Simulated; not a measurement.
# Phonons of Sn (Fd-3m, 2 atoms in the cell) against volume

Wanted: Grüneisen parameters and pressure coefficients of the modes of Sn (Fd-3m, 2 atoms in the cell).

Program: an electronic-structure code. Level of theory: DFT LDA, scalar-relativistic, plane waves, PAW; PAW set soft_1. Results are calculated unless marked as measured.

**Measured values to reproduce.**

For Sn, alpha-Sn, diamond structure (bulk alpha-Sn, literature value), “Elemental topological Dirac semimetal: alpha-Sn on InSb(111)” (2017, arxiv:1703.07488) quotes earlier work: lattice constant a (cubic lattice constant of unstrained bulk) 6.4892 Å [Cited literature experimental value used as calculation input; measurement temperature …].

The database entry behind the starting cell differs from later determinations by our own check (about 0.3 % short, nanocrystals), so it need not match the best structure at ambient conditions.

## (1) The structure

It takes space group Fd-3m (No. 227, cubic). The conventional cell has a = 6.467 Å, b = 6.467 Å, c = 6.467 Å, α = 90.00°, β = 90.00°, γ = 90.00°. Nearest to Sn lie 4 Sn at 2.80 Å.

## (2) Bringing the structure to rest

Harmonic phonons are second derivatives at a point where the forces vanish, and they are wanted at zero stress, so atoms and cell are relaxed first.

The input, input.yaml:

```yaml
crystal:
  lattice:
    - [0.0, 3.2333428, 3.2333428]
    - [3.2333428, 0.0, 3.2333428]
    - [3.2333428, 3.2333428, 0.0]
  atoms:
    - { symbol: Sn, position: [0.5, 0.5, 0.5] }
    - { symbol: Sn, position: [0.75, 0.75, 0.75] }
kpoints:
  mp_grid: { grid: [12, 12, 12] }
hamiltonian:
  xc: lda
  pseudopotentials: { kind: paw, paw: { folder: soft_1 }, xc_functional: pbe }
scf:
  occupations: { method: gaussian, width: 0.1 }
output:
  forces: true
  stress: true
  eigenvalues: true
  write_density: true
  write_potential: true
  elf: true
  volumetric_format: npy
relax:
  adjacent_minimum: "off"
  f_tol: 0.005
  max_steps: 80
  cell: { stress_tol: 0.05 }
```

Command:

```
$ dft run input.yaml --threads 4 --pin off --max-ram 10240MiB --backend cpu --events-out ev --progress --plain --runs-dir out
```

Numbers of over 12 decimals in the logs are rounded to 6 here.

The program printed:

```text
Engine: dft, aarch64-unknown-linux-gnu
Pseudopotentials: kind: paw
Pseudopotential: Sn, paw, valence charge 14, recommended cutoff 420 eV (normal), soft_1/Sn.paw
Functional definition: SPW92
  exchange = slater_x
  correlation = pw_c
Crystal: 2 atoms, lattice volume = 67.606 Å³
Basis set: ecut = 420 eV, 1363 PW (Γ)
Bands: 18, of which v1, the nominal top of the filled ones, is band 14 counted from 1 (13 counted from 0)
Symmetry: 48 space group operations
Space group: Fd-3m (ITA 227), of the structure as read, at distance tolerance 4.1e-5 Å
k-points: 72 of 1728
Non-local potential: Sn, projectors of the file, l = 0: 2, l = 1: 2, l = 2: 2, l = 3: 1
PAW form: soft (Blöchl's): semilocal exchange-correlation on the pseudo side does not see the compensation charge
PAW frozen core: Sn, regenerated for the run's functional, and the local potential with it (the file was generated under x = pbe(κ = 0.804, μ = 0.219515), c = pbe(β = 0.066725))
PAW one-centre angular grid: Sn, 590 points (default); XC on 64 Gauss nodes
Initial density: superposition of atomic densities (chi_scale 0.1, normalization cell)
Initial wavefunctions: pseudopotential atomic-orbital guess
Functional: x = slater, c = lda
SCF iter   1: F=—  HF=-11759.280407 eV  |F-HF|=—  |Δ(HF+E_count)|=         —  Δρ=2.28e-2  dr2=3.91e-1  ethr=3.10e-3  ⟨swp⟩=6.0  Hψ=6983  notcnv=0
preconditioner: auto → Kerker (q_TF=auto, 2.356 Å⁻¹)  [metal: Δε(μ)=0.044 eV  Ē_g=19.977 eV  σ=0.100 eV  W_gap=0.24  n_scr=14 (ndim 8)  ℏωp=23.9 eV  f_vac=0.003  D(μ)=0.17/eV (n_scr^D=0)]
SCF iter   2: F=—  HF=-11759.202741 eV  |F-HF|=—  |Δ(HF+E_count)|=   7.77e-2  Δρ=1.44e-2  dr2=1.84e-1  ethr=1.40e-3  ⟨swp⟩=2.0  Hψ=2134  notcnv=0
SCF iter   3: F=—  HF=-11759.151754 eV  |F-HF|=—  |Δ(HF+E_count)|=   5.10e-2  Δρ=3.13e-3  dr2=1.77e-2  ethr=6.57e-4  ⟨swp⟩=2.3  Hψ=1689  notcnv=0
SCF iter   4: F=—  HF=-11759.149216 eV  |F-HF|=—  |Δ(HF+E_count)|=   2.54e-3  Δρ=1.57e-3  dr2=3.05e-3  ethr=6.31e-5  ⟨swp⟩=2.0  Hψ=1571  notcnv=0
SCF iter   5: F=—  HF=-11759.149366 eV  |F-HF|=—  |Δ(HF+E_count)|=   1.50e-4  Δρ=2.55e-4  dr2=5.02e-5  ethr=1.09e-5  ⟨swp⟩=2.0  Hψ=1584  notcnv=0
SCF iter   6: F=—  HF=-11759.149384 eV  |F-HF|=—  |Δ(HF+E_count)|=   1.82e-5  Δρ=5.01e-5  dr2=1.38e-6  ethr=1.79e-7  ⟨swp⟩=2.0  Hψ=1600  notcnv=0
SCF iter   7: F=-11759.149386 eV  HF=-11759.149386 eV  |F-HF|=5.59e-8  |Δ(HF+E_count)|=   1.68e-6  Δρ=8.06e-6  dr2=3.03e-8  ethr=3.57e-10  ⟨swp⟩=9.7  Hψ=10313  notcnv=0
SCF 1 converged in 7 iterations: F = -11759.149386 eV  dr2 = 3.03e-8
  greatest PAW one-centre occupation: 0.992 electrons in one spin orbital (limit 2), on the Sn atom at site 1 (counted from 0), in its partial waves of l = 2
relax step   1: F+E_penalty+E_count = -11759.14938590 eV  Δ(F+E_penalty+E_count) = +0.000e0 eV  max|allowed force component| = 5.204e-18 eV/Å  Δτ_max = 0.0000 Å  P = +0.141 GPa  Ω = 67.606 Å³  (7 SCF iters, dr2 threshold 1.00e-7 eV, accepted)
Crystal: 2 atoms, lattice volume = 67.945 Å³
Initial density: handed on by an earlier stage of this run
Initial wavefunctions: those handed on with the density
iter 1 solved again at ethr=1.39e-7 eV; its pass at ethr=3.10e-3 eV (dr2=3.89e-5 eV) is discarded
SCF iter   1: F=—  HF=-11759.149436 eV  |F-HF|=—  |Δ(HF+E_count)|=         —  Δρ=1.66e-4  dr2=2.32e-5  ethr=1.39e-7  ⟨swp⟩=3.0  Hψ=7906  notcnv=0
preconditioner: auto → none  [insulator: Δε(μ)=0.115 eV  Ē_g=20.083 eV  σ=0.100 eV  W_gap=0.55  n_scr=14 (ndim 8)  ℏωp=23.8 eV  f_vac=0.084  D(μ)=0.25/eV (n_scr^D=0)  ε∞_Penn≈2.4]
SCF iter   2: F=—  HF=-11759.149431 eV  |F-HF|=—  |Δ(HF+E_count)|=   4.83e-6  Δρ=7.16e-5  dr2=3.85e-6  ethr=8.29e-8  ⟨swp⟩=1.0  Hψ=1296  notcnv=0
SCF iter   3: F=-11759.149430 eV  HF=-11759.149430 eV  |F-HF|=1.89e-8  |Δ(HF+E_count)|=   5.13e-7  Δρ=8.72e-6  dr2=4.33e-8  ethr=1.78e-10  ⟨swp⟩=9.7  Hψ=9921  notcnv=0
SCF 2 converged in 3 iterations: F = -11759.149430 eV  dr2 = 4.33e-8
relax step   2: F+E_penalty+E_count = -11759.14943038 eV  Δ(F+E_penalty+E_count) = -4.448e-5 eV  max|allowed force component| = 4.626e-17 eV/Å  Δτ_max = 0.0000 Å  P = -0.083 GPa  Ω = 67.945 Å³  energy of the carried Pulay correction = -1.559e-5 eV  (3 SCF iters, dr2 threshold 4.98e-8 eV, accepted)
Crystal: 2 atoms, lattice volume = 67.819 Å³
iter 1 solved again at ethr=2.10e-8 eV; its pass at ethr=3.10e-3 eV (dr2=5.89e-6 eV) is discarded
SCF iter   1: F=—  HF=-11759.149470 eV  |F-HF|=—  |Δ(HF+E_count)|=         —  Δρ=5.79e-5  dr2=3.01e-6  ethr=2.10e-8  ⟨swp⟩=3.0  Hψ=7889  notcnv=0
preconditioner: auto → none  [insulator: Δε(μ)=0.120 eV  Ē_g=20.089 eV  σ=0.100 eV  W_gap=0.57  n_scr=14 (ndim 8)  ℏωp=23.9 eV  f_vac=0.083  D(μ)=0.25/eV (n_scr^D=0)  ε∞_Penn≈2.4]
SCF iter   2: F=—  HF=-11759.149469 eV  |F-HF|=—  |Δ(HF+E_count)|=   6.86e-7  Δρ=2.46e-5  dr2=4.78e-7  ethr=1.08e-8  ⟨swp⟩=1.0  Hψ=1296  notcnv=0
SCF iter   3: F=-11759.149469 eV  HF=-11759.149469 eV  |F-HF|=1.26e-10  |Δ(HF+E_count)|=   8.04e-8  Δρ=2.73e-6  dr2=3.16e-9  ethr=6.16e-11  ⟨swp⟩=8.7  Hψ=9514  notcnv=0
SCF 3 converged in 3 iterations: F = -11759.149469 eV  dr2 = 3.16e-9
relax step   3: F+E_penalty+E_count = -11759.14946903 eV  Δ(F+E_penalty+E_count) = -3.866e-5 eV  max|allowed force component| = 9.902e-18 eV/Å  Δτ_max = 0.0000 Å  P = -0.000 GPa  Ω = 67.819 Å³  energy of the carried Pulay correction = -9.805e-6 eV  (3 SCF iters, dr2 threshold 1.73e-8 eV, accepted)
Initial wavefunctions: pseudopotential atomic-orbital guess (no wavefunctions were taken with the density)
iter 1 solved again at ethr=2.19e-7 eV; its pass at ethr=3.10e-3 eV (dr2=6.12e-5 eV) is discarded
SCF iter   1: F=—  HF=-11759.149478 eV  |F-HF|=—  |Δ(HF+E_count)|=         —  Δρ=2.72e-6  dr2=2.82e-9  ethr=2.19e-7  ⟨swp⟩=3.9  Hψ=11087  notcnv=0
eigensolver tolerance schedule: the retry pair's looser diagonalisation over-reported the residual by 21696.00 of it (diagonalisation noise at an unbounded share of the residual, at the tolerance the schedule requests for it); recorded, not acted on — ethr = c·dr2/N_el stays at c = 1.0e-1
SCF iter   2: F=—  HF=-11759.149477 eV  |F-HF|=—  |Δ(HF+E_count)|=   2.63e-7  Δρ=1.37e-6  dr2=6.48e-10  ethr=1.01e-11  ⟨swp⟩=3.0  Hψ=2645  notcnv=0
SCF iter   3: F=-11759.149477 eV  HF=-11759.149477 eV  |F-HF|=1.09e-11  |Δ(HF+E_count)|=  3.91e-10  Δρ=1.34e-7  dr2=1.14e-11  ethr=1.00e-12  ⟨swp⟩=5.8  Hψ=7347  notcnv=0
SCF 4 converged in 3 iterations: F = -11759.149477 eV  dr2 = 1.14e-11
relax step   4: F+E_penalty+E_count = -11759.14947724 eV  Δ(F+E_penalty+E_count) = -8.204e-6 eV  max|allowed force component| = 5.089e-17 eV/Å  Δτ_max = 0.0000 Å  P = -0.000 GPa  Ω = 67.819 Å³  stress off target by 3.90e-4 GPa  SCF on the basis re-selected at this cell (its energy is not comparable with the rows above)  (3 SCF iters)
basis re-selected at this cell: Δ(F+E_penalty+E_count) = -8.204e-6 eV, ΔP = +0.000 GPa vs the last step (what re-selecting the basis moved, of the pressure what is left beyond the Pulay correction that the steps carried, after the strain that the cell walked since its last selection, with what the two solves' SCF thresholds leave and, on support functions, any second-order correction that the steps lacked; it is no m [...]
SCF converged after 3 iterations
Free energy (F): -11759.149477 eV
Harris-Foulkes:  -11759.149477 eV  (|F-HF|=1.09e-11)
Internal energy: -11759.148248 eV  (E = F + TS)
E sigma→0 (E₀):  -11759.148863 eV
Entropy (-TS):   -0.001229 eV (-0.614 meV/atom)
Fermi energy:    7.622288 eV
--- Per-component energies (eV) ---
  E_band       = -252.383686
  E_kinetic    = 339.290411
  E_local      = -2620.407579  (includes V_loc(G=0)·N_el)
  E_nonlocal   = 299.015726
  E_hartree    = 1272.102562
  E_xc         = -250.079643
  E_vxc        = -162.400058  (∫ρ·V_xc dr)
  E_paw        = -8451.357610  (= ΣΔE_a)
  E_vpaw       = -652.087648  (= ΣTr[D̂ρ^β])
  E_aug_tail   = 0.000541  (compensation charges beyond the density's cutoff)
  E_ewald      = -2348.562437
  E_core_change = 0.849782  (= ΣΔE_core)
  E_smearing   = -0.001229  (= −TS)
  E_closure    = 0.000000  (closes the sum)
  Σ components = -11759.149477   (vs F -11759.149477, Δ=0.00e0)
--- Forces (eV/Å), atoms counted from 1 ---
  atom   1  Sn     0.00000000     0.00000000    -0.00000000
  atom   2  Sn    -0.00000000     0.00000000     0.00000000
  max |Σ_I F_I| component: 4.63e-17 eV/Å
--- Stress (GPa, compression-positive) ---
       -0.000390      -0.000000      -0.000000
       -0.000000      -0.000390       0.000000
       -0.000000       0.000000      -0.000390
  P = ⅓ Tr σ = -0.0004 GPa (-0.004 kbar)
--- Band table (eV; the first three rows and the last of 72) ---
  k-point 0: bands = [... 10 lower, -3.0722, 6.8404, 7.7319, 7.7319, 7.7319, 9.7968, 9.7968, 9.7968]
  k-point 1: bands = [... 10 lower, -3.0044, 6.0031, 7.5887, 7.5887, 8.1052, 9.9793, 9.9793, 10.0793]
  k-point 2: bands = [... 10 lower, -2.8040, 4.7554, 7.2839, 7.2839, 8.1160, 10.3648, 10.3648, 10.9468]
  k-point 71: bands = [... 10 lower, 0.0963, 0.0963, 4.5685, 4.5685, 11.0242, 11.0242, 11.6458, 11.6458]
--- Relaxed structure (3 steps of the walk, 3 accepted, 1 SCFs on fresh bases) ---
  F+E_penalty+E_count = -11759.14947724 eV   max|allowed force component| = 5.089e-17 eV/Å   (the final SCF, on the basis selected at the relaxed cell)
  cell:  # Å, volume = 67.8187 Å³
    - [0, 3.236730, 3.236730]
    - [3.236730, 0, 3.236730]
    - [3.236730, 3.236730, 0]
  atoms:
    - { symbol: Sn, position: [0.5, 0.5, 0.5] }
    - { symbol: Sn, position: [0.750000, 0.750000, 0.750000] }
```

Wall time 5 s (4 threads of Arm Neoverse V1, shared host); peak memory 0.39 GiB; 19 s of CPU time.

Relaxation path:

| step | energy less that of the first step (eV) | largest force component (eV/Å) | pressure (GPa) | volume (Å³) |
| --- | --- | --- | --- | --- |
| 1 | 0.0000 | 0.0000 | 0.14 | 67.61 |
| 2 | 0.0000 | 0.0000 | -0.08 | 67.94 |
| 3 | -0.0001 | 0.0000 | 0.00 | 67.82 |
| 4* | -0.0001 | 0.0000 | 0.00 | 67.82 |

Relaxation steps marked * repeat the geometry before them on a plane-wave basis chosen anew for their cell, so energy and pressure can jump there.

The run keeps the 48 symmetry operations that it works with, so distortions that break them were not tested.

| conventional cell, symmetrised | before | after | change |
| --- | --- | --- | --- |
| a (Å) | 6.467 | 6.473 | +0.1 % |
| b (Å) | 6.467 | 6.473 | +0.1 % |
| c (Å) | 6.467 | 6.473 | +0.1 % |
| volume (Å³/atom) | 33.80 | 33.91 | +0.3 % |

The relaxed structure:

```
Sn
1.0
     0.00000    3.23673    3.23673
     3.23673    0.00000    3.23673
     3.23673    3.23673    0.00000
Sn
2
Direct
  0.50000 0.50000 0.50000
  0.75000 0.75000 0.75000
```

This step gave:

```yaml
pressure: -3.90e-4 GPa
volume_per_atom: 33.91 Å³
gap_on_the_k_mesh: 0 eV
```

Valence density in the ac plane of a cell with a along [110], b along [-110] and c along [001] of the cube at fractional y = 0.000, with atoms of Sn within 0.2 Å of it. It is the smooth field of the valence electrons, not physical close to the nuclei.

Values in units of 1e0 e/Å³, 10 rows by 16 columns, each cell a mean:
```
6.0 1.2 0.2 0.1 0.1 0.1 0.6 4.5 6.0 1.2 0.2 0.1 0.1 0.1 0.6 4.5
0.5 0.2 0.1 0.0 0.0 0.0 0.1 0.4 0.5 0.2 0.1 0.0 0.0 0.0 0.1 0.4
0.1 0.1 0.0 0.0 0.0 0.0 0.0 0.1 0.1 0.1 0.0 0.0 0.0 0.0 0.0 0.1
0.0 0.0 0.0 0.0 0.0 0.0 0.0 0.0 0.0 0.0 0.0 0.0 0.0 0.0 0.0 0.0
0.0 0.0 0.0 0.1 0.1 0.0 0.0 0.0 0.0 0.0 0.0 0.1 0.1 0.0 0.0 0.0
0.0 0.0 0.1 0.2 0.3 0.1 0.0 0.0 0.0 0.0 0.1 0.2 0.3 0.1 0.0 0.0
0.0 0.1 0.4 2.9 3.8 0.8 0.1 0.0 0.0 0.1 0.4 2.9 3.8 0.8 0.1 0.0
0.1 0.2 0.9 7.0 9.2 1.8 0.3 0.1 0.1 0.2 0.9 7.0 9.2 1.8 0.3 0.1
1.0 0.4 0.4 1.6 2.1 0.6 0.4 0.8 1.0 0.4 0.4 1.6 2.1 0.6 0.4 0.8
8.0 1.7 0.3 0.2 0.2 0.2 0.8 6.0 8.0 1.7 0.3 0.2 0.2 0.2 0.8 6.0
```
Columns run along a (9.2 Å), rows up along c (6.5 Å), edges of the conventional cell, whose origin can differ from the input's. Atoms in or near the plane, at fractional coordinates: Sn at (0.00, 0.00), Sn at (0.50, 0.00), Sn at (0.25, 0.25), Sn at (0.75, 0.25).

ELF in the ac plane of a cell with a along [110], b along [-110] and c along [001] of the cube at fractional y = 0.000, with atoms of Sn within 0.2 Å of it. It is the smooth field of the valence electrons, not physical close to the nuclei.

Ten even steps from '_' (0.00) to '@' (0.57), each cell a mean:
```
__..==****++--==****++::____..==****++--==****++::__
::==++**++::....--++++==--::==++**++::....--++++==--
++++**++--..____::==****++++++**++--..____::==****++
****++--..________::==********++--..________::==****
++==--..__________..::--==++==--..__________..::--==
::....________________..::::....________________..::
____________________________________________________
________....::....________________....::....________
______..::======--::____________..::======--::______
____..--++********==::________..--++********==::____
__..--++**++++++**++==::____..--++**++++++**++==::__
..::++**++==::--==++++--....::++**++==::--==++++--..
--++****==..____--++**++==--++****==..____--++**++==
**##%%##==______::++%%%%****##%%##==______::++%%%%**
**##@@%%++::__..--##@@%%****##@@%%++::__..--##@@%%**
==++##@@##++====**@@@@**====++##@@##++====**@@@@**==
..::++%%@@##****%%@@##==....::++%%@@##****%%@@##==..
____==##%%##**##%%%%++::______==##%%##**##%%%%++::__
```
Columns run along a (9.2 Å), rows up along c (6.5 Å), edges of the conventional cell, whose origin can differ from the input's. Atoms in or near the plane, at fractional coordinates: Sn at (0.00, 0.00), Sn at (0.50, 0.00), Sn at (0.25, 0.25), Sn at (0.75, 0.25).

Electrostatic potential energy in the ac plane of a cell with a along [110], b along [-110] and c along [001] of the cube at fractional y = 0.000, with atoms of Sn within 0.2 Å of it. With pseudopotentials it is smooth inside the atoms' cores, unlike the true potential.

Ten even steps from '0' (-20 eV) to '9' (12 eV), each cell a mean:
```
93068999983079306899998307
10379999986101037999998610
35789999998633578999999863
88899999999888889999999988
99999999999999999999999999
99999999999999999999999999
99999999999999999999999999
99999999999999999999999999
99999999999999999999999999
99998888899999999888889999
99987534689999998753468999
99973000168999997300016899
99860387038999986038703899
88860599137888886059913788
67861153047766786115304776
02575100377300257510037730
50177766774035017776677403
95068888872199506888887219
```
Columns run along a (9.2 Å; values clipped at the 3rd and 97th percentile), rows up along c (6.5 Å), edges of the conventional cell, whose origin can differ from the input's. Atoms in or near the plane, at fractional coordinates: Sn at (0.00, 0.00), Sn at (0.50, 0.00), Sn at (0.25, 0.25), Sn at (0.75, 0.25).

In this step the volume went from 33.80 to 33.91 Å³/atom.

## (3) Tight relaxation

At this level the gap closes at Γ, and partly filled states there would soften the modes. So, after a tight relaxation on a Γ-centred mesh that is not shown, the volume is relaxed again on 12×12×12 points shifted off Γ, the mesh of all runs that follow.

The input, input.yaml:

```yaml
crystal:
  lattice:
    - [0.0, 3.2367298925, 3.2367298925]
    - [3.2367298925, 0.0, 3.2367298925]
    - [3.2367298925, 3.2367298925, 0.0]
  atoms:
    - { symbol: Sn, position: [0.5, 0.5, 0.5] }
    - { symbol: Sn, position: [0.75, 0.75, 0.75] }
kpoints:
  mp_grid: { grid: [12, 12, 12], shift: [0.5, 0.5, 0.5] }
hamiltonian:
  xc: lda
  pseudopotentials: { kind: paw, paw: { folder: soft_1 }, xc_functional: pbe }
scf:
  occupations: { method: gaussian, width: 0.015 }
output:
  forces: true
  stress: true
  eigenvalues: true
relax:
  adjacent_minimum: "off"
  f_tol: 0.001
  max_steps: 60
  cell: { stress_tol: 0.01, fix: [shape] }
```

The program printed:

```text
[...]
k-point 181: bands = [... 10 lower, -1.3801, 1.2771, 5.8505, 6.4350, 8.2018, 10.7666, 11.0852, 13.4919]
--- Relaxed structure (3 steps of the walk, 2 accepted, 1 SCFs on fresh bases) ---
[...]
cell:  # Å, volume = 67.7767 Å³
    - [1.0230332188378468e-19, 3.236062, 3.236062]
    - [3.236062, 0, 3.236062]
    - [3.236062, 3.236062, 0]
  atoms:
    - { symbol: Sn, position: [0.499941, 0.499941, 0.499941] }
    - { symbol: Sn, position: [0.750059, 0.750059, 0.750059] }
[key lines of the parts left out:]
SCF converged after 4 iterations
Free energy (F): -11759.149822 eV
Fermi energy:    7.669460 eV
P = ⅓ Tr σ = -0.0017 GPa (-0.017 kbar)
```

Elapsed: 12 s, on 4 threads; peak memory 0.48 GiB; 46 s of CPU time.

Little changed from the start: no atom moved by 0.005 Å and no cell edge by 0.1 %.

Numbers from this step:

* pressure: -0.001704 GPa
* volume per atom: 33.89 Å³

The largest force component left is 0.13 meV/Å and the pressure is -0.002 GPa, within the tolerances set. The cell now holds 33.89 Å³/atom.

(Part 1 of 2 ends here.)

[Logs are printed without paths, hosts, clocks, repeated set-up lines and the standing remarks that a program may print on its own settings, such as how far it seeks lower states.]

[Hosts, paths, dates, database ids (printed as entryN), source tags and the programs' standing remarks are cut or masked in the printed files.]
